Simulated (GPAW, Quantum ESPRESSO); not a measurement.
**In K ELNES/XANES of CaIn (Pm-3m) from DFT**

Do two independent programs agree on the In K edge of CaIn (Pm-3m)? The same cell and functional are run with XSpectra and with GPAW.

Main program and level: Quantum ESPRESSO 7.5; core-hole supercells, plane-wave PAW LDA (first program; GPAW 26.7.0 follows as the second).

## 1. The starting structure

The structure is cubic, space group Pm-3m (No. 221). The conventional cell has a = 3.843 Å, b = 3.843 Å, c = 3.843 Å, α = 90.00°, β = 90.00°, γ = 90.00°. Nearest to In lie 8 Ca at 3.33 Å. Nearest to Ca lie 8 In at 3.33 Å. Farther neighbours are not listed.

## 2. The field without a hole (Quantum ESPRESSO)

The ground state comes first: it tells whether the system has a gap, which decides how the excited electron is treated.

The PAW data sets are made with ld1.x, with reconstruction data.

Contents of scf.in:

```
&control
   calculation='scf', prefix='x', pseudo_dir='../pp', outdir='tmp', tprnfor=.true.
/
&system
   ibrav=0, nat=2, ntyp=2, nbnd=16
   ecutwfc=45, ecutrho=310
   occupations='smearing', smearing='mv', degauss=0.015
/
&electrons
   conv_thr=2.0e-08, electron_maxstep=120
   mixing_beta=0.5
/
ATOMIC_SPECIES
In3 1.0 In.lda-dn-kjpaw.UPF
Ca 1.0 Ca.lda-spn-kjpaw.UPF
CELL_PARAMETERS angstrom
  3.84336532 0.00000000 0.00000000
  0.00000000 3.84336532 0.00000000
  0.00000000 0.00000000 3.84336532
ATOMIC_POSITIONS crystal
In3  0.50000000 0.50000000 0.50000000
Ca   0.00000000 0.00000000 0.00000000
K_POINTS automatic
7 7 7 0 0 0
```

Started as:

```
> OMP_NUM_THREADS=1 mpirun --oversubscribe --bind-to none -np 4 pw.x -nk 4 -in scf.in > scf.out
```

What it wrote:

```text
     [... banner and references ...]
using ibrav=0 with symmetry is DISCOURAGED, use correct ibrav instead

     G-vector sticks info
     --------------------

     Using Slab Decomposition

     bravais-lattice index     =            0
     lattice parameter (alat)  =       7.2629  a.u.
     unit-cell volume          =     383.1172 (a.u.)^3
     number of atoms/cell      =            2
     number of atomic types    =            2
     number of electrons       =        23.00
     number of Kohn-Sham states=           16
     kinetic-energy cutoff     =      45.0000  Ry
     charge density cutoff     =     310.0000  Ry
     scf convergence threshold =      2.0E-08
     mixing beta               =       0.5000
     number of iterations used =            8  plain     mixing
     Exchange-correlation= SLA  PZ   NOGX NOGC
                           (   1   1   0   0   0   0   0)

     celldm(1)=   7.262908  celldm(2)=   0.000000  celldm(3)=   0.000000
     celldm(4)=   0.000000  celldm(5)=   0.000000  celldm(6)=   0.000000

     crystal axes: (cart. coord. in units of alat)
               a(1) = (   1.000000   0.000000   0.000000 )
               a(2) = (   0.000000   1.000000   0.000000 )
               a(3) = (   0.000000   0.000000   1.000000 )

     reciprocal axes: (cart. coord. in units 2 pi/alat)
               b(1) = (  1.000000  0.000000  0.000000 )
               b(2) = (  0.000000  1.000000  0.000000 )
               b(3) = (  0.000000  0.000000  1.000000 )

     PseudoPot. #1 for In:     Pseudo is Projector augmented-wave + core cor, Zval = 13.0

     PseudoPot. #2 for Ca:     Pseudo is Projector augmented-wave + core cor, Zval = 10.0

     atomic species   valence    mass     pseudopotential
     In3              13.00     1.00000     In( 1.00)
     Ca               10.00     1.00000     Ca( 1.00)

     48 Sym. Ops., with inversion, found

   Cartesian axes

     site n.     atom                  positions (alat units)
         1        In3    tau(   1) = (   0.5000000   0.5000000   0.5000000  )
         2        Ca     tau(   2) = (   0.0000000   0.0000000   0.0000000  )

     number of k points=    20  Marzari-Vanderbilt smearing, width (Ry)=  0.0150
                       cart. coord. in units 2pi/alat
        k(    1) = (   0.0000000   0.0000000   0.0000000), wk =   0.0058309
        k(    2) = (   0.0000000   0.0000000   0.1428571), wk =   0.0349854
        k(    3) = (   0.0000000   0.0000000   0.2857143), wk =   0.0349854
        k(    4) = (   0.0000000   0.0000000   0.4285714), wk =   0.0349854
        k(    5) = (   0.0000000   0.1428571   0.1428571), wk =   0.0699708
[...]
k(   18) = (   0.2857143   0.2857143   0.4285714), wk =   0.1399417
        k(   19) = (   0.2857143   0.4285714   0.4285714), wk =   0.1399417
        k(   20) = (   0.4285714   0.4285714   0.4285714), wk =   0.0466472

     Dense  grid:    35513 G-vectors     FFT dimensions: (  45,  45,  45)

     Smooth grid:    15515 G-vectors     FFT dimensions: (  32,  32,  32)

     Initial potential from superposition of free atoms

     starting charge      22.9931, renormalised to      23.0000
     Starting wfcs are   17 randomized atomic wfcs
     Checking if some PAW data can be deallocated...

     per-process dynamical memory:    54.1 Mb

     Self-consistent Calculation

     iteration #  1     ecut=    45.00 Ry     beta= 0.50
     Davidson diagonalization with overlap
     ethr =  1.00E-02,  avg # of iterations =  9.2

     Threshold (ethr) on eigenvalues was too large:
     Diagonalizing with lowered threshold

     Davidson diagonalization with overlap
     ethr =  5.89E-05,  avg # of iterations = 12.2

     total energy              =    -530.60149968 Ry
     estimated scf accuracy    <       0.01551700 Ry

     iteration #  2     ecut=    45.00 Ry     beta= 0.50
     Davidson diagonalization with overlap
     ethr =  6.75E-05,  avg # of iterations =  2.4

     total energy              =    -530.60471382 Ry
     estimated scf accuracy    <       0.00138413 Ry

     iteration #  3     ecut=    45.00 Ry     beta= 0.50
     Davidson diagonalization with overlap
     ethr =  6.02E-06,  avg # of iterations =  7.2

     total energy              =    -530.60485360 Ry
     estimated scf accuracy    <       0.00036605 Ry

     iteration #  4     ecut=    45.00 Ry     beta= 0.50
     Davidson diagonalization with overlap
     ethr =  1.59E-06,  avg # of iterations =  6.0

     total energy              =    -530.60489795 Ry
     estimated scf accuracy    <       0.00002764 Ry

     iteration #  5     ecut=    45.00 Ry     beta= 0.50
     Davidson diagonalization with overlap
     ethr =  1.20E-07,  avg # of iterations =  4.4

     total energy              =    -530.60490799 Ry
     estimated scf accuracy    <       0.00000103 Ry

     iteration #  6     ecut=    45.00 Ry     beta= 0.50
     Davidson diagonalization with overlap
     ethr =  4.46E-09,  avg # of iterations =  5.8

     total energy              =    -530.60490908 Ry
     estimated scf accuracy    <       0.00000079 Ry

     iteration #  7     ecut=    45.00 Ry     beta= 0.50
     Davidson diagonalization with overlap
     ethr =  3.45E-09,  avg # of iterations =  1.1

     total energy              =    -530.60490885 Ry
     estimated scf accuracy    <       0.00000033 Ry

     iteration #  8     ecut=    45.00 Ry     beta= 0.50
     Davidson diagonalization with overlap
     ethr =  1.45E-09,  avg # of iterations =  4.2

     total energy              =    -530.60490900 Ry
     estimated scf accuracy    <       0.00000011 Ry

     iteration #  9     ecut=    45.00 Ry     beta= 0.50
     Davidson diagonalization with overlap
     ethr =  4.64E-10,  avg # of iterations =  2.6

     End of self-consistent calculation

          k = 0.0000 0.0000 0.0000 (  1935 PWs)   bands (ev):

   -32.5618 -13.7836 -13.7836 -13.7836  -5.8880  -5.8880  -5.8124  -5.8124
    -5.8124   0.9174   9.5267   9.5269  11.2924  11.2924  11.2924  12.3925

          k = 0.0000 0.0000 0.1429 (  1951 PWs)   bands (ev):

   -32.5605 -13.8043 -13.7822 -13.7822  -5.8865  -5.8688  -5.8170  -5.8170
    -5.8115   1.1353   8.6715   9.6051  10.8837  10.8837  11.2217  12.9884

          k = 0.0000 0.0000 0.2857 (  1956 PWs)   bands (ev):

   -32.5577 -13.8504 -13.7790 -13.7790  -5.8827  -5.8271  -5.8271  -5.8253
[...]
k = 0.0000 0.0000 0.4286 (  1952 PWs)   bands (ev):

[...]
k = 0.0000 0.1429 0.1429 (  1945 PWs)   bands (ev):

[...]
k = 0.2857 0.2857 0.4286 (  1947 PWs)   bands (ev):

[...]
k = 0.2857 0.4286 0.4286 (  1950 PWs)   bands (ev):

[...]
-5.7332   4.2783   7.1151   7.1379   9.1587  10.4234  11.5009  11.5210

          k = 0.4286 0.4286 0.4286 (  1944 PWs)   bands (ev):

   -32.5432 -13.8607 -13.8606 -13.8606  -5.8683  -5.8643  -5.8643  -5.7325
    -5.7325   5.0263   7.0994   7.0994   7.7873  11.3424  11.5978  11.5979

     the Fermi energy is     8.1789 ev

!    total energy              =    -530.60490901 Ry
     total all-electron energy =    -13110.737900 Ry
     estimated scf accuracy    <          5.4E-09 Ry
     smearing contrib. (-TS)   =       0.00017578 Ry
     internal energy E=F+TS    =    -530.60508479 Ry

     The total energy is F=E-TS. E is the sum of the following terms:
     one-electron contribution =     -67.81848473 Ry
     hartree contribution      =      48.18021432 Ry
     xc contribution           =     -57.42532462 Ry
     ewald contribution        =    -133.79439668 Ry
     one-center paw contrib.   =    -319.74709309 Ry

     convergence has been achieved in   9 iterations

     Forces acting on atoms (cartesian axes, Ry/au):

     atom    1 type  1   force =     0.00000000    0.00000000    0.00000000
     atom    2 type  2   force =     0.00000000    0.00000000    0.00000000

     Total force =     0.000000     Total SCF correction =     0.000000

     XML data file, charge density, pseudopotentials, collected wavefunctions

=------------------------------------------------------------------------------=
   JOB DONE.
=------------------------------------------------------------------------------=
```

The job ended after 4.5 s (4 MPI ranks of Arm Neoverse V1, shared host; peak memory 0.09 GiB; 18 s of CPU time).

Absorbing atoms carry a label of their own (element plus a letter or digit), as the spectrum program needs them as separate species.

On this mesh the highest filled and lowest empty levels lie 0.46 eV apart, but the smearing tails reach them, so the set-up went on as for a metal, with the excited electron kept in a neutral cell.

## 3. Spectrum without a core hole, In atom 1 (Quantum ESPRESSO)

This cheap baseline ignores the attraction of the hole: it shows the absorber's empty states as they are in the ground state.

The absorber has 8 Ca at 3.33 Å and 6 In at 3.84 Å (cube and octahedron, as in bcc, site symmetry m-3m).

Contents of xspectra.in:

```
&input_xspectra
   calculation='xanes_dipole', edge='K'
   prefix='x', outdir='tmp', xiabs=1, xe0=8.1789
   xonly_plot=.false., x_save_file='xanes.sav'
   xniter=3000, xcheck_conv=20, xerror=0.005
   xcoordcrys=.false., xepsilon(1)=1, xepsilon(2)=0, xepsilon(3)=0
/
&plot
   xnepoint=501, xemin=-10, xemax=70, terminator=.true., cut_occ_states=.true.
   xgamma=0.4
/
&pseudos
   filecore='../In.wfc'
/
&cut_occ
   cut_desmooth=0.1, cut_stepl=0.05, cut_stepu=0.05, cut_ierror=1e-5
/
6 6 6 0 0 0
```

Started as:

```
> OMP_NUM_THREADS=1 mpirun --oversubscribe --bind-to none -np 4 xspectra.x -nk 4 -in xspectra.in > xspectra.out
```

What it wrote:

```text
     [... banner and references ...]
Reading input_file

     calculation: xanes_dipole

     xepsilon  [cartesian coordinates]:   1.000000   0.000000   0.000000

     xonly_plot: FALSE
        => complete calculation: Lanczos + spectrum plot

     filecore (core-wavefunction file): ../In.wfc

     main plot parameters:
        cut_occ_states: TRUE
        gamma_mode:  constant
        -> using xgamma [eV]:  0.40
        xemin [eV]: -10.00
        xemax [eV]:  70.00
        xnepoint:  501
        xe0 [eV]:   8.178900 (energy zero read in input file)

[...]
x_save_file name:
     ->  xanes.sav
     x_save_file version:  2

     ... End STEP 1 ...

     ... Begin STEP 2 ...

     The spectrum is calculated using the following parameters:
        xe0 [eV]:    8.1789
        the occupied states are elimintate from the spectrum
        xemin [eV]: -10.00
        xemax [eV]:  70.00
        xnepoint:  501
        constant broadening parameter [eV]:    0.400
        Core level energy [eV]: -0.2794E+05
         (from electron binding energy of neutral atoms in X-ray data booklet)

     Cross-section successfully written in xanes.dat

     ... End STEP 2 ...

                                END JOB XSpectra
```

Elapsed: 16 s, on 4 MPI ranks; peak memory 0.08 GiB.

The core hole lives too briefly for so narrow a line (tabulated full width 7.9 eV). The run keeps xgamma small, and the tables are broadened afterwards: Lorentzian half width 3.96 eV (not a setting of the program: the run's 0.4 eV curve was folded afterwards with a further Lorentzian).

The In K spectrum, In atom 1, no core hole (energy from the energy zero of the input (xe0, at the border of filled and empty states); intensity scaled to a mean of 1 over the first 20 eV; folded afterwards to Lorentzian half width 3.96 eV; the points at xe0, where the cut of filled states can leave a spike, are interpolated):

| E (eV) | intensity |
| --- | --- |
| -2.0 | 0.41 |
| -1.5 | 0.45 |
| -1.0 | 0.49 |
| -0.5 | 0.54 |
| 0.0 | 0.59 |
| 0.5 | 0.63 |
| 1.0 | 0.68 |
| 1.5 | 0.72 |
| 2.0 | 0.75 |
| 2.5 | 0.79 |
| 3.0 | 0.82 |
| 3.5 | 0.85 |
| 4.0 | 0.88 |
| 4.5 | 0.91 |
| 5.0 | 0.94 |
| 5.5 | 0.97 |
| 6.0 | 1.00 |
| 6.5 | 1.03 |
| 7.0 | 1.05 |
| 7.5 | 1.06 |
| 8.0 | 1.07 |
| 8.5 | 1.08 |
| 9.0 | 1.09 |
| 9.5 | 1.09 |
| 10.0 | 1.09 |
| 10.5 | 1.09 |
| 11.0 | 1.08 |
| 11.5 | 1.08 |
| 12.0 | 1.08 |
| 12.5 | 1.07 |
| 13.0 | 1.07 |
| 13.5 | 1.07 |
| 14.0 | 1.07 |
| 14.5 | 1.07 |
| 15.0 | 1.08 |
| 15.5 | 1.08 |
| 16.0 | 1.09 |
| 16.5 | 1.09 |
| 17.0 | 1.10 |
| 17.5 | 1.11 |
| 18.0 | 1.11 |
| 18.5 | 1.11 |
| 19.0 | 1.11 |
| 19.5 | 1.11 |
| 20.0 | 1.11 |
| 20.5 | 1.10 |
| 21.0 | 1.10 |
| 21.5 | 1.10 |
| 22.0 | 1.10 |
| 22.5 | 1.10 |
| 23.0 | 1.11 |
| 23.5 | 1.11 |
| 24.0 | 1.12 |
| 24.5 | 1.13 |
| 25.0 | 1.13 |
| 25.5 | 1.14 |
| 26.0 | 1.15 |
| 26.5 | 1.16 |
| 27.0 | 1.17 |
| 27.5 | 1.17 |
| 28.0 | 1.18 |
| 28.5 | 1.18 |
| 29.0 | 1.18 |
| 29.5 | 1.18 |
| 30.0 | 1.17 |
| 30.5 | 1.16 |
| 31.0 | 1.14 |
| 31.5 | 1.13 |
| 32.0 | 1.12 |

Main maxima below 30 eV (height): 9.7 eV (1.09) and 28.7 eV (1.18). A K edge sees empty p states on the absorber.

## 4. Reference energy of the supercell (Quantum ESPRESSO)

The photon energy needs a difference of total energies, so the cell and mesh of the coming hole run are first run without a hole.

Contents of scf.in:

```
&control
   calculation='scf', prefix='x', pseudo_dir='../pp', outdir='tmp', tprnfor=.true.
/
&system
   ibrav=0, nat=8, ntyp=2, nbnd=57
   ecutwfc=45, ecutrho=310
   occupations='smearing', smearing='mv', degauss=0.015
/
&electrons
   conv_thr=8.0e-08, electron_maxstep=120
   mixing_beta=0.5
/
ATOMIC_SPECIES
In 1.0 In.lda-dn-kjpaw.UPF
Ca 1.0 Ca.lda-spn-kjpaw.UPF
CELL_PARAMETERS angstrom
  3.84336532 3.84336532 3.84336532
  -3.84336532 3.84336532 -3.84336532
  -3.84336532 3.84336532 3.84336532
ATOMIC_POSITIONS crystal
In   0.50000000 0.00000000 0.00000000
In   0.00000000 0.50000000 0.00000000
In   0.50000000 0.50000000 0.50000000
In   0.00000000 0.00000000 0.50000000
Ca   0.00000000 0.00000000 0.00000000
Ca   0.50000000 0.50000000 0.00000000
Ca   0.00000000 0.50000000 0.50000000
Ca   0.50000000 0.00000000 0.50000000
K_POINTS automatic
5 5 5 0 0 0
```

Started as:

```
> OMP_NUM_THREADS=1 mpirun --oversubscribe --bind-to none -np 4 pw.x -nk 4 -in scf.in > scf.out
```

What it wrote:

```text
     [... banner and references ...]
[banner, memory and clock lines left out]
Found identity + (  0.5000 -0.5000 -0.0000) symmetry
     This is a supercell, fractional translations are disabled
     using ibrav=0 with symmetry is DISCOURAGED, use correct ibrav instead

     G-vector sticks info

     bravais-lattice index     =            0
     lattice parameter (alat)  =      12.5797  a.u.
     unit-cell volume          =    1532.4686 (a.u.)^3
[...]
atom    1 type  1   force =    -0.00000000    0.00000000    0.00000000
     atom    2 type  1   force =     0.00000000   -0.00000000   -0.00000000
     atom    3 type  1   force =     0.00000000   -0.00000000    0.00000000
[...]
atom    7 type  2   force =    -0.00000000    0.00000000    0.00000000
     atom    8 type  2   force =    -0.00000000   -0.00000000    0.00000000

     Total force =     0.000000     Total SCF correction =     0.000000

     XML data file, charge density, pseudopotentials, collected wavefunctions
[key lines of the parts left out:]
!    total energy              =   -2122.41472072 Ry
the Fermi energy is     8.2845 ev
convergence has been achieved in  10 iterations
```

Wall time 59 s (4 MPI ranks); peak memory 0.26 GiB; 3.9 min of CPU time.

Reference energy: -713522.639 eV with the cores included.

## 5. The atom with a core hole (Quantum ESPRESSO)

The final state has one core electron fewer, so a PAW data set is made for an atom with that hole.

Contents of In.lda-dn-kjpaw-1sch.ld1.in:

```
&input
   title='In', zed=49., rel=1, iswitch=3, dft='PZ',
   config='1s1 2s2 2p6 3s2 3p6 3d10 4s2 4p6 5s2 5p2 4d10'
/
&inputp
   file_pseudopw='In.lda-dn-kjpaw-1sch.UPF', author='',
   lpaw=.true.,
   pseudotype=3,
   lloc=-1,
   rcloc=1.9,
   which_augfun='PSQ',
   rmatch_augfun_nc=.true.,
   nlcc=.true.,
   new_core_ps=.true.,
   rcore=1.2,
   tm=.true.,
   zval=14,
   lgipaw_reconstruction=.true., use_paw_as_gipaw=.true.
/
6
5S  1  0  2.00  0.00  1.80  2.00  0.0
5S  1  0  0.00  3.00  1.80  2.00  0.0
5P  2  1  2.00  0.00  1.90  2.50  0.0
5P  2  1  0.00  6.00  1.90  2.50  0.0
4D  3  2  10.00  0.00  1.40  1.70  0.0
4D  3  2  0.00  5.00  1.40  1.70  0.0
```

Started as:

```
> ld1.x < In.lda-dn-kjpaw-1sch.ld1.in > In.lda-dn-kjpaw-1sch.ld1.out
```

What it wrote:

```text
     [... banner and references ...]
PAW data will be used for GIPAW calculation
     --------------------------- All-electron run ----------------------------

     In
     scalar relativistic calculation

     atomic number is 49.00
     dft =PZ   lsd =0 sic =0 latt =0  beta=0.20 tr2=1.0E-14
     Exchange-correlation= PZ
                           (   1   1   0   0   0   0   0)
     mesh =1241 r(mesh) = 100.30140 a.u. xmin = -7.00 dx = 0.01250
     1 Ry =  13.60569312 eV, c = 137.03599908

     n l     nl                  e(Ry)          e(Ha)          e(eV)
     1 0     1S 1( 1.00)     -2084.6193     -1042.3097    -28362.6907
     2 0     2S 1( 2.00)      -317.4475      -158.7237     -4319.0931
     2 1     2P 1( 6.00)      -288.3045      -144.1523     -3922.5831
[...]
3 2     3D 1(10.00)       -34.9086       -17.4543      -474.9561
[...]
4 2     4D 1(10.00)        -1.9202        -0.9601       -26.1251

     final scf error:  8.8E-15 reached in  46 iterations

     Etot =   -9693.024261 Ry,   -4846.512130 Ha, -131880.313523 eV

     Ekin =   10032.234067 Ry,    5016.117034 Ha,  136495.498058 eV
     Encl =  -23921.665279 Ry,  -11960.832640 Ha, -325470.836777 eV
     Eh   =    4475.232259 Ry,    2237.616130 Ha,   60888.636773 eV
     Exc  =    -278.825308 Ry,    -139.412654 Ha,   -3793.611577 eV

     normalization and overlap integrals

     s(1S/1S) =  1.000000  <r> =   0.0295  <r2> =    0.0012  r(max) =   0.0192
     s(1S/2S) = -0.012882
     s(1S/3S) = -0.005388
     s(1S/4S) = -0.002409
[...]
s(2S/2S) =  1.000000  <r> =   0.1268  <r2> =    0.0189  r(max) =   0.1076
[...]
s(2P/2P) =  1.000000  <r> =   0.1099  <r2> =    0.0147  r(max) =   0.0849
[...]
Encl =  -23921.665279 Ry,  -11960.832640 Ha, -325470.836777 eV
     Eh   =    4475.232259 Ry,    2237.616130 Ha,   60888.636773 eV
     Exc  =    -278.825308 Ry,    -139.412654 Ha,   -3793.611577 eV

     normalization and overlap integrals

[...]
s(3S/5S) = -0.000299
[...]
s(3P/5P) = -0.000195
     s(3D/3D) =  1.000000  <r> =   0.3146  <r2> =    0.1175  r(max) =   0.2517
     s(3D/4D) = -0.000526
     s(4S/4S) =  1.000000  <r> =   0.8239  <r2> =    0.7687  r(max) =   0.7469
     s(4S/5S) = -0.000186
     s(4P/4P) =  1.000000  <r> =   0.8868  <r2> =    0.8996  r(max) =   0.7852
     s(4P/5P) = -0.000119
     s(5S/5S) =  1.000000  <r> =   2.4028  <r2> =    6.6024  r(max) =   2.0303
     s(5P/5P) =  1.000000  <r> =   3.2180  <r2> =   12.1293  r(max) =   2.5426
     s(4D/4D) =  1.000000  <r> =   1.0989  <r2> =    1.4388  r(max) =   0.8897

     ------------------------ End of All-electron run ------------------------

     ---------------------- Testing the pseudopotential ----------------------

     In
     scalar relativistic calculation

     atomic number is 49.00   valence charge is 14.00
     dft = SLA  PZ   NOGX NOGC   lsd =0 sic =0 latt =0  beta=0.20 tr2=1.0E-14
     mesh =1241 r(mesh) = 100.30140 xmin = -7.00 dx = 0.01250

     n l     nl             e AE (Ry)        e PS (Ry)    De AE-PS (Ry)
     1 0     5S   1( 2.00)       -0.78260       -0.78260        0.00000
     2 1     5P   1( 2.00)       -0.28622       -0.28622        0.00000
     3 2     4D   1(10.00)       -1.92016       -1.92016        0.00000

     eps = 5.8E-16  iter =  4

     Etot =   -9693.024261 Ry,   -4846.512130 Ha, -131880.313523 eV
     Etotps =  -391.239720 Ry,    -195.619860 Ha,   -5323.087568 eV

     Ekin =     258.038315 Ry,     129.019157 Ha,    3510.790127 eV
     Encl =    -491.358743 Ry,    -245.679371 Ha,   -6685.276270 eV
     Ehrt =     120.906007 Ry,      60.453004 Ha,    1645.010031 eV
     Ecxc =    -278.825299 Ry,    -139.412650 Ha,   -3793.611457 eV
     (Ecc =     -23.858542 Ry,     -11.929271 Ha,    -324.612007 eV)

     ---------------------- End of pseudopotential test ----------------------
```

The job ended after 0.89 s (1 MPI rank; peak memory 0.13 GiB).

Removing the core electron and adding it to the valence shell costs the free atom 28025.9 eV.

(Continued in part 2 of 4.)

[Banner, clock and machine lines of the logs are left out without a mark of their own.]

[Logs are printed without paths, hosts, clocks, repeated set-up lines and the standing remarks that a program may print on its own settings, such as how far it seeks lower states.]

[Hosts, paths, dates, database ids (printed as entryN), source tags and the programs' standing remarks are cut or masked in the printed files.]

[Lists of maxima count a maximum above −3 eV only where it reaches 4 % of the highest in the window and stands out from its surroundings by 2 % of it (1.5 % where it reaches 55 %); shoulders and weaker maxima are passed over, and of the rest the first, up to two pre-edge ones and the few strongest are named.]
